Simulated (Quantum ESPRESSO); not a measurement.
# Band extrema and thermoelectric coefficients of CdSe, part 5 of 6

How do electrons and holes move in CdSe? Find the band edges, their curvature and the transport coefficients against doping.

Quantum ESPRESSO 7.5; DFT LDA, scalar-relativistic, plane waves, GBRV ultrasoft pseudopotentials.

So far, gap on the ground-state mesh (eV): step 2 (a first look on a coarse mesh) 0.242; step 3 (relaxing the structure) 0.365. The relaxed cell has a = 6.015 Å (conventional setting).

## Step 7: Curvature at the band edges

The curvature is taken from levels at small steps around each extremum, in 13 directions and at two step lengths.

Contents of bands.in:

```
&CONTROL
  verbosity = 'high'
  calculation = 'bands'
  prefix      = 'x'
  outdir      = './tmp'
  pseudo_dir  = './pseudo'
/
&SYSTEM
  nbnd = 17
  ibrav       = 0
  nat         = 2
  ntyp        = 2
  ecutwfc     = 40.0
  ecutrho     = 240.0
  occupations = 'smearing'
  smearing    = 'gaussian'
  degauss     = 0.002
/
&ELECTRONS
  diago_full_acc = .true.
  diago_thr_init = 1.0d-9
  conv_thr         = 1.0d-12
  mixing_beta      = 0.7
  electron_maxstep = 100
/
ATOMIC_SPECIES
 Cd    112.4140  Cd.upf
 Se     78.9710  Se.upf
CELL_PARAMETERS angstrom
     0.000000000    3.007511480    3.007511480
     3.007511480    0.000000000    3.007511480
     3.007511480    3.007511480    0.000000000
ATOMIC_POSITIONS crystal
 Cd     0.000000000   0.000000000   0.000000000
 Se     0.750000000   0.750000000   0.750000000
K_POINTS crystal
 106
   0.000000000  0.000000000  0.000000000 1
   0.000000000  0.003829283  0.003829283 1
   0.003829283  0.000000000  0.003829283 1
   0.003829283  0.003829283  0.000000000 1
   0.002707712  0.002707712  0.005415423 1
  -0.002707712  0.002707712  0.000000000 1
   0.002707712  0.005415423  0.002707712 1
  -0.002707712  0.000000000  0.002707712 1
      [... 98 more points cut here ...]
```

Run with:

```sh
$ OMP_NUM_THREADS=1 mpirun -n 4 pw.x -nk 4 -in bands.in > bands.out
```

The log of the run:

```text
[banner, memory and clock lines left out]
Program PWSCF v.7.5

     Atomic positions and unit cell read from directory:
     ./tmp/x.save/

     Message from routine setup:
     using ibrav=0 with symmetry is DISCOURAGED, use correct ibrav instead

     G-vector sticks info

     bravais-lattice index     =            0
     lattice parameter (alat)  =       8.0375  a.u.
     unit-cell volume          =     367.1542 (a.u.)^3
     number of atoms/cell      =            2
     number of atomic types    =            2
     number of electrons       =        18.00
     number of Kohn-Sham states=           17
     kinetic-energy cutoff     =      40.0000  Ry
     charge density cutoff     =     240.0000  Ry
     Exchange-correlation= SLA  PZ   NOGX NOGC
                           (   1   1   0   0   0   0   0)

     celldm(1)=   8.037503  celldm(2)=   0.000000  celldm(3)=   0.000000
     celldm(4)=   0.000000  celldm(5)=   0.000000  celldm(6)=   0.000000

     crystal axes: (cart. coord. in units of alat)
               a(1) = (   0.000000   0.707107   0.707107 )
               a(2) = (   0.707107   0.000000   0.707107 )
               a(3) = (   0.707107   0.707107   0.000000 )

     reciprocal axes: (cart. coord. in units 2 pi/alat)
               b(1) = ( -0.707107  0.707107  0.707107 )
               b(2) = (  0.707107 -0.707107  0.707107 )
               b(3) = (  0.707107  0.707107 -0.707107 )

     PseudoPot. # 1 for Cd read from file:
     ./pseudo/Cd.upf
     Pseudo is Ultrasoft + core correction, Zval = 12.0
     Using radial grid of  889 points,  6 beta functions with:
                l(1) =   0
                l(2) =   0
                l(3) =   1
                l(4) =   1
                l(5) =   2
                l(6) =   2
     Q(r) pseudized with  6 coefficients,  rinner =    1.000   1.000   1.000
                                                       1.000   1.000

     PseudoPot. # 2 for Se read from file:
     ./pseudo/Se.upf
     Pseudo is Ultrasoft + core correction, Zval =  6.0
     Using radial grid of  877 points,  6 beta functions with:
                l(1) =   0
                l(2) =   0
                l(3) =   1
                l(4) =   1
                l(5) =   2
                l(6) =   2
     Q(r) pseudized with  8 coefficients,  rinner =    1.300   1.300   1.300
                                                       1.300   1.300

     atomic species   valence    mass     pseudopotential
     Cd               12.00   112.41400     Cd( 1.00)
     Se                6.00    78.97100     Se( 1.00)

     24 Sym. Ops. (no inversion) found

   Cartesian axes

     site n.     atom                  positions (alat units)
         1        Cd     tau(   1) = (   0.0000000   0.0000000   0.0000000  )
         2        Se     tau(   2) = (   1.0606602   1.0606602   1.0606602  )

   Crystallographic axes

     site n.     atom                  positions (cryst. coord.)
         1        Cd     tau(   1) = (  0.0000000  0.0000000  0.0000000  )
         2        Se     tau(   2) = (  0.7500000  0.7500000  0.7500000  )

     number of k points=   106  Gaussian smearing, width (Ry)=  0.0020
                       cart. coord. in units 2pi/alat
        k(    1) = (   0.0000000   0.0000000   0.0000000), wk =   0.0188679
        k(    2) = (   0.0054154  -0.0000000   0.0000000), wk =   0.0188679
        k(    3) = (  -0.0000000   0.0054154   0.0000000), wk =   0.0188679
        k(    4) = (   0.0000000  -0.0000000   0.0054154), wk =   0.0188679
        k(    5) = (   0.0038293   0.0038293   0.0000000), wk =   0.0188679
        k(    6) = (   0.0038293  -0.0038293   0.0000000), wk =   0.0188679
        [...]

                       cryst. coord.
        k(    1) = (   0.0000000   0.0000000   0.0000000), wk =   0.0188679
        k(    2) = (  -0.0000000   0.0038293   0.0038293), wk =   0.0188679
        k(    3) = (   0.0038293  -0.0000000   0.0038293), wk =   0.0188679
        k(    4) = (   0.0038293   0.0038293  -0.0000000), wk =   0.0188679
        k(    5) = (   0.0027077   0.0027077   0.0054154), wk =   0.0188679
        k(    6) = (  -0.0027077   0.0027077   0.0000000), wk =   0.0188679
        [...]

     Dense  grid:    23049 G-vectors     FFT dimensions: (  40,  40,  40)

     Smooth grid:    12507 G-vectors     FFT dimensions: (  36,  36,  36)

     Dynamical RAM for                 wfc:       0.41 MB

     Dynamical RAM for     wfc (w. buffer):       0.41 MB

     Dynamical RAM for           str. fact:       0.70 MB

     Dynamical RAM for           local pot:       0.00 MB

     Dynamical RAM for          nlocal pot:       0.86 MB

     Dynamical RAM for                qrad:       2.49 MB

     Dynamical RAM for          rho,v,vnew:       2.52 MB

     Dynamical RAM for           G-vectors:       1.41 MB

     Dynamical RAM for          h,s,v(r/c):       0.05 MB

     Dynamical RAM for          <psi|beta>:       0.01 MB

     Dynamical RAM for                 psi:       0.81 MB

     Dynamical RAM for                hpsi:       0.81 MB

     Dynamical RAM for                spsi:       0.81 MB

     Dynamical RAM for      wfcinit/wfcrot:       0.82 MB

     Dynamical RAM for           addusdens:      16.71 MB

     Check: negative core charge=   -0.000001

     The potential is recalculated from file :
     ./tmp/x.save/charge-density

     negative rho (up, down):  2.192E-02 0.000E+00
     Starting wfcs are   13 randomized atomic wfcs +    4 random wfcs

     Band Structure Calculation
     Davidson diagonalization with overlap

     Computing kpt #:     1  of    27 on this pool

     Computing kpt #:     2  of    27 on this pool

     Computing kpt #:     3  of    27 on this pool

     Computing kpt #:     4  of    27 on this pool

     Computing kpt #:     5  of    27 on this pool

     Computing kpt #:     6  of    27 on this pool

     Computing kpt #:     7  of    27 on this pool

     Computing kpt #:     8  of    27 on this pool

     Computing kpt #:     9  of    27 on this pool

     Computing kpt #:    10  of    27 on this pool

     Computing kpt #:    11  of    27 on this pool

     Computing kpt #:    12  of    27 on this pool

     Computing kpt #:    13  of    27 on this pool

     Computing kpt #:    14  of    27 on this pool

     Computing kpt #:    15  of    27 on this pool

     Computing kpt #:    16  of    27 on this pool

[...]
Computing kpt #:    20  of    27 on this pool

     Computing kpt #:    21  of    27 on this pool

     Computing kpt #:    22  of    27 on this pool

     Computing kpt #:    23  of    27 on this pool

     Computing kpt #:    24  of    27 on this pool

     Computing kpt #:    25  of    27 on this pool

     Computing kpt #:    26  of    27 on this pool

     Computing kpt #:    27  of    27 on this pool

     ethr =  1.00E-09,  avg # of iterations = 66.9

     End of band structure calculation

          k = 0.0000 0.0000 0.0000 (  1471 PWs)   bands (ev):

    -7.4741  -2.6135  -2.6135  -2.6135  -2.1940  -2.1940   5.4274   5.4274
     5.4274   5.7921  11.1985  11.1985  11.1985  15.0074  16.6798  16.6798
    17.3518

          k = 0.0054-0.0000 0.0000 (  1499 PWs)   bands (ev):

    -7.4740  -2.6136  -2.6136  -2.6135  -2.1942  -2.1940   5.4209   5.4270
     5.4270   5.7987  11.1975  11.1990  11.1990  15.0088  16.6717  16.6799
    17.3523

          k =-0.0000 0.0054 0.0000 (  1499 PWs)   bands (ev):

    -7.4740  -2.6136  -2.6136  -2.6135  -2.1942  -2.1940   5.4209   5.4270
     5.4270   5.7987  11.1975  11.1990  11.1990  15.0088  16.6717  16.6799
    17.3523

          k = 0.0000-0.0000 0.0054 (  1499 PWs)   bands (ev):

    -7.4740  -2.6136  -2.6136  -2.6135  -2.1942  -2.1940   5.4209   5.4270
     5.4270   5.7987  11.1975  11.1990  11.1990  15.0088  16.6717  16.6799
    17.3523

     [... levels at further points cut ...]
          k = 0.0117-0.0117-0.0117 (  1522 PWs)   bands (ev):

    -7.4730  -2.6133  -2.6133  -2.6129  -2.1943  -2.1943   5.3457   5.4247
     5.4247   5.8696  11.1917  11.2028  11.2028  15.0268  16.6280  16.6280
    17.3305

     XML data file, pseudopotentials, collected wavefunctions
```

Wall time 18 s (4 MPI ranks of Arm Neoverse V1, shared host); peak memory 0.09 GiB; 70 s of CPU time.

Numbers from this step:

* gap: 0.3646 eV
* least direct gap at the extrema: 0.3646 eV

Principal masses from central differences at 0.008 and 0.03 1/Å; none where several bands meet, where no mass tensor could be fitted or where the gap at the point is too small for a parabola; 0.04 and 0.08 1/Å away from Γ, extrapolated to zero step, since the plane-wave count jumps with k. Band extrema:

```
      band  point  k1  k2  k3  valleys in the zone  degeneracy  E - E_VBM (eV)  direct gap there (eV)  m1 (m_e)  m2 (m_e)  m3 (m_e)  DOS mass of one valley (m_e)  conductivity mass (m_e)  non-parabolicity (1/eV)
conduction      Γ   0   0   0                    1           1          0.3646                 0.3646    0.0367    0.0367    0.0367                        0.0367                   0.0367                      2.5
   valence      Γ   0   0   0                    1           3               0                 0.3646         -         -         -                             -                        -                        -
```

Cartesian directions of the cell. Directional masses, by row:

```
      band  point  branch from the edge  offset from the edge (eV)  m along 100 (m_e)  m along 010 (m_e)  m along 001 (m_e)  m along 110 (m_e)  m along 101 (m_e)  m along 011 (m_e)  m along 111 (m_e)
conduction      Γ                     1                          0             0.0367             0.0367             0.0367             0.0368             0.0368             0.0368             0.0368
   valence      Γ                     1                          0               0.58               0.58               0.58               2.72               2.72               2.72               1.26
   valence      Γ                     2                          0               0.58               0.58               0.58              0.582              0.582              0.582               1.26
   valence      Γ                     3                          0             0.0372             0.0372             0.0372             0.0355             0.0355             0.0355              0.035
```

The band alignment (eV, zero at the valence-band maximum):

```
              energy (eV)
conduction Γ         0.36
   valence Γ         0.00
   valence Γ         0.00
   valence Γ         0.00
```

The refined gap is 0.365 eV, within a few meV of the value on the ground-state mesh. The valence top is threefold here, which spin–orbit coupling would split.

(Part 5 of 6 ends here.)

[Launcher and loader lines and one remark on files are left out of these logs.]

[Logs are printed without paths, hosts, clocks, repeated set-up lines and the standing remarks that a program may print on its own settings, such as how far it seeks lower states.]

[Hosts, paths, dates, database ids (printed as entryN), source tags and the programs' standing remarks are cut or masked in the printed files.]
